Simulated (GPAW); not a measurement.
# BaF2 (Frankdicksonite): what the settings do to the optical spectrum, part 2 of 2

Aim: to see which settings the spectrum of BaF2 (Frankdicksonite) depends on, and what each costs.

GPAW 26.7.0; DFT, PBE, plane-wave PAW (GPAW data sets), scalar-relativistic, RPA, optical limit.

So far, electronic dielectric constant ε∞, mean over x, y and z (by symmetry where fewer were run): step 4 (dielectric function, RPA) 2.24.

## (7) Scissors of 1.2 eV

Input file df.py:

```python
from gpaw.response.df import DielectricFunction

df = DielectricFunction('full.gpw', frequencies={'type': 'nonlinear', 'domega0': 0.03, 'omega2': 8},
                        ecut=50,
                        eta=0.15,
                        nbands=41,
                        eshift=1.2,
                        txt='df.txt')
for direction in ['x']:
    df.get_dielectric_function(xc='RPA', direction=direction, filename=f'df_{direction}.csv')
```

The run is started by

```bash
> OMP_NUM_THREADS=1 python df.py
```

Log:

```text
Using integrator: PointIntegrator
NonLinearFrequencyDescriptor(from 0.000 to 59.990 eV, 488 points)
Nonperiodic BCs:  [False False False]
Using integrator: PointIntegrator
NonLinearFrequencyDescriptor(from 0.000 to 59.990 eV, 488 points)
Nonperiodic BCs:  [False False False]

Calculating chi0 body with:
    Ground state adapter containing:
    Number of spins: 1
    Number of kpoints: 512
    Number of irreducible kpoints: 29
    Number of completely occupied states: 12
    Number of partially occupied states: 12

    Linear response parametrization:
    q_c: [0.0, 0.0, 0.0]
[...]
Calculating chi0 optical extensions with:
    Ground state adapter containing:
    Number of spins: 1
    Number of kpoints: 512
    Number of irreducible kpoints: 29
    Number of completely occupied states: 12
    Number of partially occupied states: 12

    Linear response parametrization:
    Number of frequency points: 488
    Planewave cutoff: 50.0
    Number of bands: 41
    Number of planewaves: 59
    Broadening (eta): 0.15
Integrating chi0 head and wings.

Symmetries of q_c:
    Direct symmetries (Uq -> q): 48
    Indirect symmetries (TUq -> q): 0
In total 48 allowed symmetries.

29 groups of equivalent kpoints. 94.3359375% reduction.

Integral kind: spectral function wings
```

Wall time 7.6 s (1 thread of Arm Neoverse V2, shared host); peak memory 0.3 GiB.

This step gave:

```
electronic dielectric constant ε∞, mean over x, y and z (by symmetry where fewer were run) : 2.142
main peak of Im epsilon, first axis                                                        : 11.00 eV
```

The Im ε has structure finer than the step of the table below, so its rows give means over 0.5 eV, whole bins alone (the curve runs from 0 to 14.0 eV). Peaks (eV: height): base run 9.82: 3.79, 11.94: 2.38; scissors of 1.2 eV 11.03: 3.77, 13.08: 2.38.

The runs together. Table of Im ε by photon energy; means over each step:

```
photon energy (eV)  base run  scissors of 1.2 eV
               0.5   0.00126              9.1e-4
               1.0   0.00255             0.00184
               1.5   0.00392             0.00282
               2.0   0.00542             0.00386
               2.5   0.00710             0.00500
               3.0   0.00904             0.00627
               3.5    0.0114             0.00772
               4.0    0.0143             0.00943
               4.5    0.0180              0.0115
               5.0    0.0231              0.0140
               5.5    0.0306              0.0173
               6.0    0.0433              0.0217
               6.5    0.0754              0.0280
               7.0     0.228              0.0380
               7.5     0.460              0.0581
               8.0     0.817               0.136
               8.5      1.03               0.383
               9.0      1.61               0.681
               9.5      3.05               0.943
              10.0      3.35                1.33
              10.5      2.93                2.39
              11.0      2.01                3.49
              11.5      1.73                3.02
              12.0      2.16                2.46
              12.5      1.30                1.66
              13.0     0.654                2.16
              13.5     0.413                1.63
```

ε∞ goes from 2.24 to 2.14 and the main peak goes from 9.80 to 11.0 eV, at about the same cost with the bands' step included (this step alone took 7.6 s, against 7.6 s).

## (8) Scissors of 1.6 eV

Edit df.py of step 7 so:

```diff
@@ -6,3 +6,3 @@
                         nbands=41,
-                        eshift=1.2,
+                        eshift=1.6,
                         txt='df.txt')
```

The run is started by

```bash
> OMP_NUM_THREADS=1 python df.py
```

Log:

```text
Using integrator: PointIntegrator
NonLinearFrequencyDescriptor(from 0.000 to 59.990 eV, 488 points)
Nonperiodic BCs:  [False False False]
Using integrator: PointIntegrator
NonLinearFrequencyDescriptor(from 0.000 to 59.990 eV, 488 points)
Nonperiodic BCs:  [False False False]

Calculating chi0 body with:
    Ground state adapter containing:
    Number of spins: 1
    Number of kpoints: 512
    Number of irreducible kpoints: 29
    Number of completely occupied states: 12
    Number of partially occupied states: 12

    Linear response parametrization:
    q_c: [0.0, 0.0, 0.0]
[...]
Calculating chi0 optical extensions with:
    Ground state adapter containing:
    Number of spins: 1
    Number of kpoints: 512
    Number of irreducible kpoints: 29
    Number of completely occupied states: 12
    Number of partially occupied states: 12

    Linear response parametrization:
    Number of frequency points: 488
    Planewave cutoff: 50.0
    Number of bands: 41
    Number of planewaves: 59
    Broadening (eta): 0.15
Integrating chi0 head and wings.

Symmetries of q_c:
    Direct symmetries (Uq -> q): 48
    Indirect symmetries (TUq -> q): 0
In total 48 allowed symmetries.

29 groups of equivalent kpoints. 94.3359375% reduction.

Integral kind: spectral function wings
```

Wall time 7.6 s (1 thread); peak memory 0.3 GiB.

This step gave:

```
electronic dielectric constant ε∞, mean over x, y and z (by symmetry where fewer were run) : 2.113
main peak of Im epsilon, first axis                                                        : 11.40 eV
```

The Im ε has structure finer than the step of the table below, so its rows give means over 0.5 eV, whole bins alone (the curve runs from 0 to 14.0 eV). Peaks (eV: height): base run 9.82: 3.79, 11.94: 2.38; scissors of 1.6 eV 11.40: 3.80, 13.51: 2.39.

The runs together. Im ε against photon energy; means over each step:

```
photon energy (eV)  base run  scissors of 1.6 eV
               0.5   0.00126              8.3e-4
               1.0   0.00255             0.00167
               1.5   0.00392             0.00255
               2.0   0.00542             0.00348
               2.5   0.00710             0.00450
               3.0   0.00904             0.00562
               3.5    0.0114             0.00689
               4.0    0.0143             0.00836
               4.5    0.0180              0.0101
               5.0    0.0231              0.0122
               5.5    0.0306              0.0149
               6.0    0.0433              0.0183
               6.5    0.0754              0.0230
               7.0     0.228              0.0298
               7.5     0.460              0.0410
               8.0     0.817              0.0658
               8.5      1.03               0.173
               9.0      1.61               0.423
               9.5      3.05               0.755
              10.0      3.35               0.981
              10.5      2.93                1.46
              11.0      2.01                2.71
              11.5      1.73                3.47
              12.0      2.16                2.99
              12.5      1.30                2.23
              13.0     0.654                1.66
              13.5     0.413                2.21
```

ε∞ goes from 2.24 to 2.11 and the main peak goes from 9.80 to 11.4 eV, at about the same cost with the bands' step included (this step alone took 7.6 s, against 7.6 s).

## (9) Scissors of 2 eV

Edit df.py of step 8 so:

```diff
@@ -6,3 +6,3 @@
                         nbands=41,
-                        eshift=1.6,
+                        eshift=2.0,
                         txt='df.txt')
```

The run is started by

```bash
> OMP_NUM_THREADS=1 python df.py
```

Log:

```text
Using integrator: PointIntegrator
NonLinearFrequencyDescriptor(from 0.000 to 59.990 eV, 488 points)
Nonperiodic BCs:  [False False False]
Using integrator: PointIntegrator
NonLinearFrequencyDescriptor(from 0.000 to 59.990 eV, 488 points)
Nonperiodic BCs:  [False False False]

Calculating chi0 body with:
    Ground state adapter containing:
    Number of spins: 1
    Number of kpoints: 512
    Number of irreducible kpoints: 29
    Number of completely occupied states: 12
    Number of partially occupied states: 12

    Linear response parametrization:
    q_c: [0.0, 0.0, 0.0]
[...]
Calculating chi0 optical extensions with:
    Ground state adapter containing:
    Number of spins: 1
    Number of kpoints: 512
    Number of irreducible kpoints: 29
    Number of completely occupied states: 12
    Number of partially occupied states: 12

    Linear response parametrization:
    Number of frequency points: 488
    Planewave cutoff: 50.0
    Number of bands: 41
    Number of planewaves: 59
    Broadening (eta): 0.15
Integrating chi0 head and wings.

Symmetries of q_c:
    Direct symmetries (Uq -> q): 48
    Indirect symmetries (TUq -> q): 0
In total 48 allowed symmetries.

29 groups of equivalent kpoints. 94.3359375% reduction.

Integral kind: spectral function wings
```

Elapsed: 7.5 s, on 1 thread; peak memory 0.3 GiB.

Numbers from this step:

- electronic dielectric constant ε∞, mean over x, y and z (by symmetry where fewer were run): 2.085
- main peak of Im epsilon, first axis: 11.80 eV

The Im ε has structure finer than the step of the table below, so its rows give means over 0.5 eV, whole bins alone (the curve runs from 0 to 14.0 eV). Peaks (eV: height): base run 9.82: 3.79, 11.94: 2.38; scissors of 2 eV 11.79: 3.79.

The runs together. The Im ε by photon energy; means over each step:

```
photon energy (eV)  base run  scissors of 2 eV
               0.5   0.00126            7.5e-4
               1.0   0.00255           0.00152
               1.5   0.00392           0.00231
               2.0   0.00542           0.00316
               2.5   0.00710           0.00407
               3.0   0.00904           0.00506
               3.5    0.0114           0.00618
               4.0    0.0143           0.00746
               4.5    0.0180           0.00896
               5.0    0.0231            0.0107
               5.5    0.0306            0.0129
               6.0    0.0433            0.0157
               6.5    0.0754            0.0193
               7.0     0.228            0.0243
               7.5     0.460            0.0317
               8.0     0.817            0.0444
               8.5      1.03            0.0767
               9.0      1.61             0.229
               9.5      3.05             0.461
              10.0      3.35             0.820
              10.5      2.93              1.03
              11.0      2.01              1.61
              11.5      1.73              3.06
              12.0      2.16              3.35
              12.5      1.30              2.94
              13.0     0.654              2.02
              13.5     0.413              1.73
```

ε∞ goes from 2.24 to 2.09 and the main peak goes from 9.80 to 11.8 eV, at about the same cost with the bands' step included (this step alone took 7.5 s, against 7.6 s).

## (10) Cost and result

Times include the step that made the bands; memory is that of the last step alone.

Times are for 1 thread of Arm Neoverse V2, shared host. The runs compared:

```
no.                       run  electronic dielectric constant ε∞, mean over x, y and z (by symmetry where fewer were run)  main peak of Im epsilon, first axis (eV)  time  memory (GiB)
  1  dielectric function, RPA                                                                                       2.242                                     9.799  51 s           0.3
  2        scissors of 0.4 eV                                                                                       2.207                                     10.20  51 s           0.3
  3        scissors of 0.8 eV                                                                                       2.173                                     10.60  51 s           0.3
  4        scissors of 1.2 eV                                                                                       2.142                                     11.00  51 s           0.3
  5        scissors of 1.6 eV                                                                                       2.113                                     11.40  51 s           0.3
  6          scissors of 2 eV                                                                                       2.085                                     11.80  51 s           0.3
```

## (11) Outcome

```
electronic dielectric constant ε∞, mean over x, y and z (by symmetry where fewer were run) (RPA) : 2.24
main peak of Im epsilon, first axis                                                              : 9.80 eV
```

What this shows: ε∞ moves most in “scissors of 2 eV” (-7 %), “scissors of 1.6 eV” (-6 %) and “scissors of 1.2 eV” (-4 %). On the mesh the gap is 6.78 eV and the least direct gap 6.86 eV, so on this mesh the band edges lie at different points. Across the runs of step 10 the electronic dielectric constant ε∞, mean over x, y and z (by symmetry where fewer were run) runs from 2.09 (scissors of 2 eV) to 2.24 (dielectric function, RPA). Excitons and phonon-assisted transitions are missing; PBE gaps are as a rule too small, which pulls the onset down and ε∞ up. Spin-orbit coupling is left out although heavy atoms are present. The sum runs over mesh points, so small or evenly spaced maxima can still be ripples of the mesh. In this version of GPAW the matrix elements of the optical limit are incomplete, which can lower ε − 1 by up to a tenth where first-row anions or d states rule, and shift it by more in d metals.

[Machine, clock and banner lines and Python warnings are left out of the logs.]

[Logs are printed without paths, hosts, clocks, repeated set-up lines and the standing remarks that a program may print on its own settings, such as how far it seeks lower states.]

[Hosts, paths, dates, database ids (printed as entryN), source tags and the programs' standing remarks are cut or masked in the printed files.]
